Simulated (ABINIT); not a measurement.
# Quasiparticle gap of SnS2 (P-3m1) in ABINIT, part 2 of 3

How does a plane-wave GW calculation on SnS2 (P-3m1) run from the first input to the gap?

ABINIT 10.8.3; PBE and many-body steps on it, plane waves. Known limits of the many-body steps: not at the basis limit; screening head approximate; coarse k mesh.

So far. Step 2 (Ground state): The gap is indirect, with the least direct gap 0.45 eV higher.

## (3) Bands along the symmetry lines

Level of this step: DFT, PBE with spin-orbit coupling, plane waves, norm-conserving pseudopotentials (ABINIT).

Levels along a band path, at the cheap level, show where the edges lie and whether the meshes to come will hold them.

Input file run.abi:

```
acell 3*1.0 Angstrom
rprim 
  3.645599877581 0.000000028408 0.000000000000
  -1.822799963392 3.157182091815 0.000000000000
  0.000000000000 0.000000000000 5.893400000000
ntypat 2
znucl 50 16
natom 3
typat 1 2 2
xred 
  0.000000000000 0.000000000000 0.000000000000
  0.333333333333 0.666666666667 0.252321583226
  0.666666666667 0.333333333333 0.747678416774
pp_dirpath "pseudos"
pseudos "Sn.upf, S.upf"
ecut 38
nspinor 2
iscf -2
irdden 1
kptopt 0
nkpt 39
kpt 
  0.00000000 0.00000000 0.00000000
  0.12500000 -0.00000001 0.00000000
  0.25000001 -0.00000001 0.00000000
  0.37500001 -0.00000002 0.00000000
  0.50000001 -0.00000002 0.00000000
  0.45833334 0.08333331 0.00000000
  0.41666667 0.16666665 0.00000000
  0.37500001 0.24999998 0.00000000
  0.33333334 0.33333331 0.00000000
  0.25000000 0.24999998 0.00000000
  0.16666667 0.16666665 0.00000000
  0.08333334 0.08333333 0.00000000
  0.00000000 0.00000000 0.00000000
  0.00000000 0.00000000 0.12500000
  0.00000000 0.00000000 0.25000000
  0.00000000 0.00000000 0.37500000
  0.00000000 0.00000000 0.50000000
  0.12500000 -0.00000001 0.50000000
  0.25000001 -0.00000001 0.50000000
  0.37500001 -0.00000002 0.50000000
  0.50000001 -0.00000002 0.50000000
  0.45833334 0.08333331 0.50000000
  0.41666667 0.16666665 0.50000000
  0.37500001 0.24999998 0.50000000
  0.33333334 0.33333331 0.50000000
  0.25000000 0.24999998 0.50000000
  0.16666667 0.16666665 0.50000000
  0.08333334 0.08333333 0.50000000
  0.00000000 0.00000000 0.50000000
  0.50000001 -0.00000002 0.50000000
  0.50000001 -0.00000002 0.37500000
  0.50000001 -0.00000002 0.25000000
  0.50000001 -0.00000002 0.12500000
  0.50000001 -0.00000002 0.00000000
  0.33333334 0.33333331 0.50000000
  0.33333334 0.33333331 0.37500000
  0.33333334 0.33333331 0.25000000
  0.33333334 0.33333331 0.12500000
  0.33333334 0.33333331 0.00000000
istwfk *1
nband 50
nbdbuf 6
tolwfr 1e-08
nstep 40
prtwf 0
prtvol 0
indata_prefix "in"
outdata_prefix "out"
tmpdata_prefix "tmp"
```

Started as:

```sh
$ OMP_NUM_THREADS=1 mpirun -n 4 abinit run.abi > log
```

Numbers of over 12 decimals in the logs are rounded to 6 here.

What it wrote:

```text
.Version 10.8.3 of ABINIT. v10.8.2 released Aug 2026.

 Symmetries : space group P-3 m 1 (#164); Bravais hP (primitive hexag.)
[... echo of the input left out ...]
== DATASET  1 ==================================================================
-   mpi_nproc: 4, omp_nthreads: 1 (-1 if OMP is not activated)

--- !DatasetInfo
iteration_state: {dtset: 1, }
dimensions: {natom: 3, nkpt: 39, mband: 50, nsppol: 1, nspinor: 2, nspden: 1, mpw: 5185, }
cutoff_energies: {ecut:  38.0, pawecutdg:  -1.0, }
electrons: {nelect:   3.40000000E+01, charge:   0.00000000E+00, occopt:   1.00000000E+00, tsmear:   1.00000000E-02, }

 Real(R)+Recip(G) space primitive vectors, cartesian coordinates (Bohr,Bohr^-1):
 R(1)=  6.8891853  0.0000001  0.0000000  G(1)=  0.1451550  0.0838053  0.0000000
 R(2)= -3.4445927  5.9662095  0.0000000  G(2)= -0.0000000  0.1676106  0.0000000
 R(3)=  0.0000000  0.0000000 11.1369120  G(3)=  0.0000000  0.0000000  0.0897915
 Unit cell volume ucvol=  4.5775295E+02 bohr^3
 Angles (23,13,12)=  9.00000000E+01  9.00000000E+01  1.20000000E+02 degrees

 getcut: wavevector=  0.0000  0.0000  0.0000  ngfft=  40  40  64
         ecut(hartree)=     38.000   => boxcut(ratio)=   2.07090

--- Pseudopotential description ------------------------------------------------
- Sn Generated using ONCVPSP code by D. R. Hamann
- 50.00000  22.00000  180506                  znucl, zion, pspdat
12 -101130 2 -1 1668                          pspcod,pspxc,lmax,lloc,mmax
     nproj     2     4     3     0
     spin-orbit psp
        nprojso     4     4     0
  pspatm : epsatm=   27.32337284
         --- l  ekb(1:nproj) -->
             0   -0.678075    9.702687
             1    4.026533   -0.265618   -0.003545    0.000274
             2   -2.337209   -0.597339   -0.000037
  spin-orbit 1    0.545900   -0.136511    0.026545   -0.002101
  spin-orbit 2    0.062527    0.018109   -0.000638   -0.000024
 pspatm: atomic psp has been read  and splines computed

- S Generated using ONCVPSP code by D. R. Hamann
- 16.00000   6.00000  180416                  znucl, zion, pspdat
12 -101130 2 -1 1146                          pspcod,pspxc,lmax,lloc,mmax
     nproj     2     3     2     0
     spin-orbit psp
        nprojso     3     3     0
  pspatm : epsatm=    9.02154350
         --- l  ekb(1:nproj) -->
             0    0.574336    6.763597
             1    3.228904    0.888476    0.000329
             2   -3.547470   -0.986489
  spin-orbit 1    0.096764   -0.027776    0.009511
  spin-orbit 2    0.001615    0.000361   -0.000189
 pspatm: atomic psp has been read  and splines computed

--------------------------------------------------------------------------------

================================================================================
 prteigrs : about to open file out_EIG
 Non-SCF case, kpt    1 (  0.00000  0.00000  0.00000), residuals and eigenvalues=
[...]
3.05E-06  1.59E-05
[...]
Non-SCF case, kpt    3 (  0.25000 -0.00000  0.00000), residuals and eigenvalues=
[...]
Non-SCF case, kpt   38 (  0.33333  0.33333  0.12500), residuals and eigenvalues=
[...]
Non-SCF case, kpt   39 (  0.33333  0.33333  0.00000), residuals and eigenvalues=
[...]
4.2225E-01  4.2225E-01  4.3034E-01  4.3034E-01  4.5845E-01  4.5845E-01
  4.6694E-01  4.6694E-01  5.0551E-01  5.0551E-01  5.0662E-01  5.0662E-01
[...]
--- !ResultsGS
iteration_state: {dtset: 1, }
comment   : Summary of ground state results
lattice_vectors:
- [  6.8891853,   0.0000001,   0.0000000, ]
- [ -3.4445927,   5.9662095,   0.0000000, ]
- [  0.0000000,   0.0000000,  11.1369120, ]
lattice_lengths: [   6.88919,    6.88919,   11.13691, ]
lattice_angles: [ 90.000,  90.000, 120.000, ] # degrees, (23, 13, 12)
lattice_volume:   4.5775295E+02
convergence: {deltae:  0.000E+00, res2:  0.000E+00, residm:  9.931E-09, diffor:  0.000E+00, }
etotal    :  -2.43645412E+02
entropy   :   0.00000000E+00
fermie    :   1.74876352E-01
cartesian_stress_tensor: null
pressure_GPa: null
xred      :
- [  0.0000E+00,   0.0000E+00,   0.0000E+00, Sn]
- [  3.3333E-01,   6.6667E-01,   2.5232E-01,  S]
- [  6.6667E-01,   3.3333E-01,   7.4768E-01,  S]
cartesian_forces: null
force_length_stats: {min: null, max: null, mean: null, }

 Integrated electronic density in atomic spheres:
 ------------------------------------------------
 Atom  Sphere_radius  Integrated_density
[...]
================================================================================

 ----iterations are completed or convergence reached----

 Mean square residual over all n,k,spin=   49.850E-10; max=  99.312E-10
 reduced coordinates (array xred) for    3 atoms
[...]
0.333333333333      0.666666666667      0.252321583226
       0.666666666667      0.333333333333      0.747678416774

 cartesian coordinates (angstrom) at end:
    1      0.000000     0.000000     0.000000
    2     -1.6401e-08     2.104788     1.487032
    3      1.822800     1.052394     4.406368
 length scales=  1.889726125908  1.889726125908  1.889726125908 bohr
              =  1.000000000000  1.000000000000  1.000000000000 angstroms
 prteigrs : about to open file out_EIG
 Eigenvalues (hartree) for nkpt=  39  k points:
 kpt#   1, nband= 50, wtk=  1.00000, kpt=  0.0000  0.0000  0.0000 (reduced coord)
[...]
kpt#   2, nband= 50, wtk=  1.00000, kpt=  0.1250 -0.0000  0.0000 (reduced coord)
[...]
kpt#   3, nband= 50, wtk=  1.00000, kpt=  0.2500 -0.0000  0.0000 (reduced coord)
[...]
kpt#  38, nband= 50, wtk=  1.00000, kpt=  0.3333  0.3333  0.1250 (reduced coord)
[...]
0.62260    0.62394
 kpt#  39, nband= 50, wtk=  1.00000, kpt=  0.3333  0.3333  0.0000 (reduced coord)
[...]
0.12235    0.12235    0.24670    0.24670    0.42225    0.42225    0.43034    0.43034
   0.45845    0.45845    0.46694    0.46694    0.50551    0.50551    0.50662    0.50662
   0.63312    0.63620

== END DATASET(S) ==============================================================
================================================================================

 -outvars: echo values of variables after computation  --------
            nband          50
             nkpt          39
          spgroup         164
 [... the other variables as echoed above ...]

 Calculation completed.
```

Wall time 1.8 min (4 MPI ranks of Arm Neoverse V2, shared host); peak memory 0.59 GiB.

Numbers from this step:

| Quantity | Value |
| --- | --- |
| gap | 1.385 eV |
| k of the valence top | 0.0833, 0.0833, 0 |
| k of the conduction bottom | 0.5, 0, 0.375 |
| least direct gap | 1.894 eV |

The gap is 1.385 eV, −0.059 eV from the run before at this level.

The electronic bands at the labelled points (eV, zero at the top of the highest filled band):

| point | band 31 | band 32 | band 33 | band 34 | band 35 | band 36 | band 37 | band 38 |
| --- | --- | --- | --- | --- | --- | --- | --- | --- |
| Γ | -0.33 | -0.33 | -0.02 | -0.02 | 1.90 | 1.90 | 3.66 | 3.66 |
| halfway | -0.22 | -0.22 | -0.14 | -0.14 | 2.58 | 2.58 | 4.63 | 4.63 |
| M | -1.09 | -1.09 | -0.29 | -0.29 | 1.71 | 1.71 | 4.43 | 4.43 |
| halfway | -1.20 | -1.20 | -1.13 | -1.13 | 2.04 | 2.04 | 5.70 | 5.70 |
| K | -1.46 | -1.46 | -1.45 | -1.45 | 1.93 | 1.93 | 6.71 | 6.71 |
| halfway | -1.16 | -1.16 | -0.17 | -0.17 | 2.72 | 2.72 | 5.53 | 5.53 |
| Γ | -0.33 | -0.33 | -0.02 | -0.02 | 1.90 | 1.90 | 3.66 | 3.66 |
| halfway | -0.30 | -0.30 | -0.25 | -0.25 | 2.61 | 2.61 | 3.69 | 3.69 |
| A | -0.23 | -0.23 | -0.18 | -0.18 | 3.10 | 3.10 | 3.71 | 3.71 |
| halfway | -1.33 | -1.33 | -0.40 | -0.40 | 2.31 | 2.31 | 5.10 | 5.10 |
| L | -0.76 | -0.76 | -0.65 | -0.65 | 1.44 | 1.44 | 4.63 | 4.63 |
| halfway | -0.58 | -0.58 | -0.41 | -0.41 | 2.30 | 2.30 | 5.07 | 5.07 |
| H | -0.38 | -0.38 | -0.36 | -0.36 | 2.97 | 2.97 | 5.13 | 5.13 |
| halfway | -0.87 | -0.87 | -0.76 | -0.76 | 2.71 | 2.71 | 5.29 | 5.29 |
| A | -0.23 | -0.23 | -0.18 | -0.18 | 3.10 | 3.10 | 3.71 | 3.71 |
| jump to L | -0.76 | -0.76 | -0.65 | -0.65 | 1.44 | 1.44 | 4.63 | 4.63 |
| halfway | -0.75 | -0.75 | -0.47 | -0.47 | 1.42 | 1.42 | 4.54 | 4.54 |
| M | -1.09 | -1.09 | -0.29 | -0.29 | 1.71 | 1.71 | 4.43 | 4.43 |
| jump to H | -0.38 | -0.38 | -0.36 | -0.36 | 2.97 | 2.97 | 5.13 | 5.13 |
| halfway | -0.90 | -0.90 | -0.90 | -0.90 | 2.42 | 2.42 | 5.87 | 5.87 |
| K | -1.46 | -1.46 | -1.45 | -1.45 | 1.93 | 1.93 | 6.71 | 6.71 |

## (4) Empty states on the mesh, 3×3×2 mesh, 170 bands

The sums over transitions need many empty states on a uniform mesh; this step solves for them.

Input file run.abi:

```
acell 3*1.0 Angstrom
rprim 
  3.645599877581 0.000000028408 0.000000000000
  -1.822799963392 3.157182091815 0.000000000000
  0.000000000000 0.000000000000 5.893400000000
ntypat 2
znucl 50 16
natom 3
typat 1 2 2
xred 
  0.000000000000 0.000000000000 0.000000000000
  0.333333333333 0.666666666667 0.252321583226
  0.666666666667 0.333333333333 0.747678416774
pp_dirpath "pseudos"
pseudos "Sn.upf, S.upf"
ecut 38
nspinor 2
ngkpt 3 3 2
nshiftk 1
shiftk 0 0 0
kptopt 1
chksymbreak 0
iscf -2
irdden 1
istwfk *1
nband 170
nbdbuf 14
tolwfr 1e-09
nstep 60
prtvol 0
indata_prefix "in"
outdata_prefix "out"
tmpdata_prefix "tmp"
```

What it wrote:

```text
.Version 10.8.3 of ABINIT. v10.8.2 released Aug 2026.

 Symmetries : space group P-3 m 1 (#164); Bravais hP (primitive hexag.)
[... echo of the input left out ...]
== DATASET  1 ==================================================================
-   mpi_nproc: 4, omp_nthreads: 1 (-1 if OMP is not activated)

--- !DatasetInfo
iteration_state: {dtset: 1, }
dimensions: {natom: 3, nkpt: 6, mband: 170, nsppol: 1, nspinor: 2, nspden: 1, mpw: 5179, }
cutoff_energies: {ecut:  38.0, pawecutdg:  -1.0, }
electrons: {nelect:   3.40000000E+01, charge:   0.00000000E+00, occopt:   1.00000000E+00, tsmear:   1.00000000E-02, }

 Real(R)+Recip(G) space primitive vectors, cartesian coordinates (Bohr,Bohr^-1):
 R(1)=  6.8891853  0.0000001  0.0000000  G(1)=  0.1451550  0.0838053  0.0000000
 R(2)= -3.4445927  5.9662095  0.0000000  G(2)= -0.0000000  0.1676106  0.0000000
 R(3)=  0.0000000  0.0000000 11.1369120  G(3)=  0.0000000  0.0000000  0.0897915
 Unit cell volume ucvol=  4.5775295E+02 bohr^3
 Angles (23,13,12)=  9.00000000E+01  9.00000000E+01  1.20000000E+02 degrees

 getcut: wavevector=  0.0000  0.0000  0.0000  ngfft=  40  40  64
         ecut(hartree)=     38.000   => boxcut(ratio)=   2.07090

--- Pseudopotential description ------------------------------------------------
- Sn Generated using ONCVPSP code by D. R. Hamann
- 50.00000  22.00000  180506                  znucl, zion, pspdat
12 -101130 2 -1 1668                          pspcod,pspxc,lmax,lloc,mmax
     nproj     2     4     3     0
     spin-orbit psp
        nprojso     4     4     0
  pspatm : epsatm=   27.32337284
         --- l  ekb(1:nproj) -->
             0   -0.678075    9.702687
             1    4.026533   -0.265618   -0.003545    0.000274
             2   -2.337209   -0.597339   -0.000037
  spin-orbit 1    0.545900   -0.136511    0.026545   -0.002101
  spin-orbit 2    0.062527    0.018109   -0.000638   -0.000024
 pspatm: atomic psp has been read  and splines computed

- S Generated using ONCVPSP code by D. R. Hamann
- 16.00000   6.00000  180416                  znucl, zion, pspdat
12 -101130 2 -1 1146                          pspcod,pspxc,lmax,lloc,mmax
     nproj     2     3     2     0
     spin-orbit psp
        nprojso     3     3     0
  pspatm : epsatm=    9.02154350
         --- l  ekb(1:nproj) -->
             0    0.574336    6.763597
             1    3.228904    0.888476    0.000329
             2   -3.547470   -0.986489
  spin-orbit 1    0.096764   -0.027776    0.009511
  spin-orbit 2    0.001615    0.000361   -0.000189
 pspatm: atomic psp has been read  and splines computed

--------------------------------------------------------------------------------

================================================================================
 prteigrs : about to open file out_EIG
 Non-SCF case, kpt    1 (  0.00000  0.00000  0.00000), residuals and eigenvalues=
  2.83E-10  4.63E-10  2.47E-10  3.78E-10  1.87E-10  4.21E-10  3.51E-10  3.74E-10
  9.21E-11  1.41E-10  7.46E-11  1.22E-10  7.67E-11  1.03E-10  6.87E-11  1.45E-10
  8.60E-11  1.06E-10  3.79E-10  4.33E-10  3.53E-10  5.41E-10  4.00E-10  6.37E-10
[...]
9.35E-06  1.50E-04
 -4.5611E+00 -4.5611E+00 -3.1297E+00 -3.1297E+00 -2.8517E+00 -2.8517E+00
 -2.8515E+00 -2.8515E+00 -6.1670E-01 -6.1670E-01 -6.1551E-01 -6.1551E-01
 -5.7941E-01 -5.7941E-01 -5.7762E-01 -5.7762E-01 -5.7744E-01 -5.7744E-01
[...]
1.9471E+00  1.9471E+00  1.9637E+00  1.9637E+00  1.9642E+00  1.9642E+00
  1.9973E+00  1.9973E+00  2.0146E+00  2.0148E+00  2.0164E+00  2.0188E+00
  2.0239E+00  2.0247E+00
 prteigrs : prtvol=0 or 1, do not print more k-points.

--- !ResultsGS
iteration_state: {dtset: 1, }
comment   : Summary of ground state results
lattice_vectors:
- [  6.8891853,   0.0000001,   0.0000000, ]
- [ -3.4445927,   5.9662095,   0.0000000, ]
- [  0.0000000,   0.0000000,  11.1369120, ]
lattice_lengths: [   6.88919,    6.88919,   11.13691, ]
lattice_angles: [ 90.000,  90.000, 120.000, ] # degrees, (23, 13, 12)
lattice_volume:   4.5775295E+02
convergence: {deltae:  0.000E+00, res2:  0.000E+00, residm:  9.992E-10, diffor:  0.000E+00, }
etotal    :  -2.43645412E+02
entropy   :   0.00000000E+00
fermie    :   1.74876352E-01
cartesian_stress_tensor: null
pressure_GPa: null
xred      :
- [  0.0000E+00,   0.0000E+00,   0.0000E+00, Sn]
- [  3.3333E-01,   6.6667E-01,   2.5232E-01,  S]
- [  6.6667E-01,   3.3333E-01,   7.4768E-01,  S]
cartesian_forces: null
force_length_stats: {min: null, max: null, mean: null, }

 Integrated electronic density in atomic spheres:
 ------------------------------------------------
 Atom  Sphere_radius  Integrated_density
[...]
================================================================================

 ----iterations are completed or convergence reached----

 Mean square residual over all n,k,spin=   42.859E-11; max=  99.921E-11
 reduced coordinates (array xred) for    3 atoms
[...]
0.333333333333      0.666666666667      0.252321583226
       0.666666666667      0.333333333333      0.747678416774

 cartesian coordinates (angstrom) at end:
    1      0.000000     0.000000     0.000000
    2     -1.6401e-08     2.104788     1.487032
    3      1.822800     1.052394     4.406368
 length scales=  1.889726125908  1.889726125908  1.889726125908 bohr
              =  1.000000000000  1.000000000000  1.000000000000 angstroms
 prteigrs : about to open file out_EIG
 Eigenvalues (hartree) for nkpt=   6  k points:
 kpt#   1, nband=170, wtk=  0.05556, kpt=  0.0000  0.0000  0.0000 (reduced coord)
[...]
1.85773    1.85773    1.94611    1.94611    1.94710    1.94710    1.96366    1.96366
   1.96423    1.96423    1.99731    1.99731    2.01457    2.01477    2.01638    2.01884
   2.02387    2.02472
 prteigrs : prtvol=0 or 1, do not print more k-points.

== END DATASET(S) ==============================================================
================================================================================

 -outvars: echo values of variables after computation  --------
            nband         170
             nkpt           6
          spgroup         164
 [... the other variables as echoed above ...]

 Calculation completed.
```

Elapsed: 2.3 min, on 4 MPI ranks; peak memory 0.5 GiB; 9 min of CPU time.

This step gave:

```yaml
gap: 1.871 eV
k_of_the_valence_top: 0, 0, 0
k_of_the_conduction_bottom: 0.3333, 0, 0.5
least_direct_gap: 1.922 eV
k_points_computed: 6
lowest_point_of_the_top_converged_band_above_the_valence_top: 45.93 eV
```

On this mesh the gap is 1.871 eV. The earlier step found 1.444 eV, so this mesh misses an edge.

## (5) Screening, 3×3×2 mesh, 156 bands, screening to 119.7 eV

The RPA dielectric matrix is built and inverted for each q.

This step: RPA screening on PBE with spin-orbit coupling, plane waves, norm-conserving pseudopotentials.

run.abi, as its differences from that of step 4:

```diff
@@ -22,10 +22,11 @@
 chksymbreak 0
-iscf -2
-irdden 1
 istwfk *1
-nband 170
-nbdbuf 14
-tolwfr 1e-09
-nstep 60
-prtvol 0
+occopt 1
+irdwfk 1
+optdriver 3
+nband 156
+ecuteps 4.4
+inclvkb 0
+awtr 1
+symchi 1
 indata_prefix "in"
```

What it wrote:

```text
.Version 10.8.3 of ABINIT. v10.8.2 released Aug 2026.

 Symmetries : space group P-3 m 1 (#164); Bravais hP (primitive hexag.)
[... echo of the input left out ...]
== DATASET  1 ==================================================================
-   mpi_nproc: 4, omp_nthreads: 1 (-1 if OMP is not activated)

--- !DatasetInfo
iteration_state: {dtset: 1, }
dimensions: {natom: 3, nkpt: 6, mband: 156, nsppol: 1, nspinor: 2, nspden: 1, mpw: 5179, }
cutoff_energies: {ecut:  38.0, pawecutdg:  -1.0, }
electrons: {nelect:   3.40000000E+01, charge:   0.00000000E+00, occopt:   1.00000000E+00, tsmear:   1.00000000E-02, }

 SCREENING: Calculation of the susceptibility and dielectric matrices

 Based on a program developped by R.W. Godby, V. Olevano, G. Onida, and L. Reining.
 Incorporated in ABINIT by V. Olevano, G.-M. Rignanese, and M. Torrent.
.Using double precision arithmetic ; gwpc =  8

[... cell and pseudopotentials left out ...]
--------------------------------------------------------------------------------

 ==== K-mesh for the wavefunctions ====
 Number of points in the irreducible wedge :     6
[... list of points left out ...]
 Together with 12 symmetry operations and time-reversal symmetry
 yields    18 points in the full Brillouin Zone.

 ==== Q-mesh for the screening function ====
 Number of points in the irreducible wedge :     6
[... list of points left out ...]
 Together with 12 symmetry operations and time-reversal symmetry
 yields    18 points in the full Brillouin Zone.

 setmesh: FFT mesh size selected  =    24x   24x   45
          total number of points  =        25920

 vcoul_init : cutoff-mode = AUXILIARY_FUNCTION
 q-points for optical limit:   1
     1)      0.000010    0.000020    0.000030

- screening: taking advantage of time-reversal symmetry
- Maximum band index for partially occupied states nbvw = 34
- Remaining bands to be divided among processors   nbcw = 122
- Number of bands treated by each node ~30

 Number of electrons calculated from density =   34.0000; Expected =   34.0000
 average of density, n =  0.074276
 r_s =    1.4758
 omega_plasma =   26.2893 [eV]

 calculating chi0 at frequencies [eV] :
  1    0.000000E+00    0.000000E+00
  2    0.000000E+00    2.628933E+01

--------------------------------------------------------------------------------
  q-point number  1        q = ( 0.000000, 0.000000, 0.000000) [r.l.u.]
--------------------------------------------------------------------------------
[... chi0 elements left out ...]
 For q-point:  0.000010 0.000020 0.000030
  dielectric constant =  12.6531
  dielectric constant without local fields =  14.8887

  Average fulfillment of the sum rule on Im[epsilon] for q-point    1 :     49.14  [%]
[... wings left out ...]
  q-point number  2        q = ( 0.333333, 0.000000, 0.000000) [r.l.u.]
--------------------------------------------------------------------------------
[... chi0 elements left out ...]
  Average fulfillment of the sum rule on Im[epsilon] for q-point    2 :     54.46  [%]

 [... 4 further q-points ...]
```

Wall time 72 s (4 MPI ranks); peak memory 1.7 GiB; 4.8 min of CPU time.

Numbers from this step:

```yaml
eps_infinity_with_local_fields_on_this_mesh_along_the_program_s_q_direction: 12.65
the_same_without_local_fields: 14.89
plasma_frequency: 26.29 eV
plane_waves_in_the_screening_matrix: 197
```

Local fields lower ε∞ by 15 %. On a Γ-centred mesh this coarse the value itself is usually too large, while a short band sum pulls it down.

[end of part 2 of 3]

[Paths, hosts, dates, memory and timing lines, banners, echoed tables and standing remarks are left out of the program output.]

[Logs are printed without paths, hosts, clocks, repeated set-up lines and the standing remarks that a program may print on its own settings, such as how far it seeks lower states.]

[Runs of the session that timed out or met a known fault of the program may be left out.]

[Hosts, paths, dates, database ids (printed as entryN), source tags and the programs' standing remarks are cut or masked in the printed files.]

[G0W0 gaps are taken among the corrected bands and points alone; a level outside them can change the order at an edge.]

[Where the unnamed code stands beside ABINIT at settings called matched, ABINIT's density can come from a denser mesh and the files from another edition; pairs whose starting gaps differed by over 0.03 eV were left out, so agreement reads better than it is.]
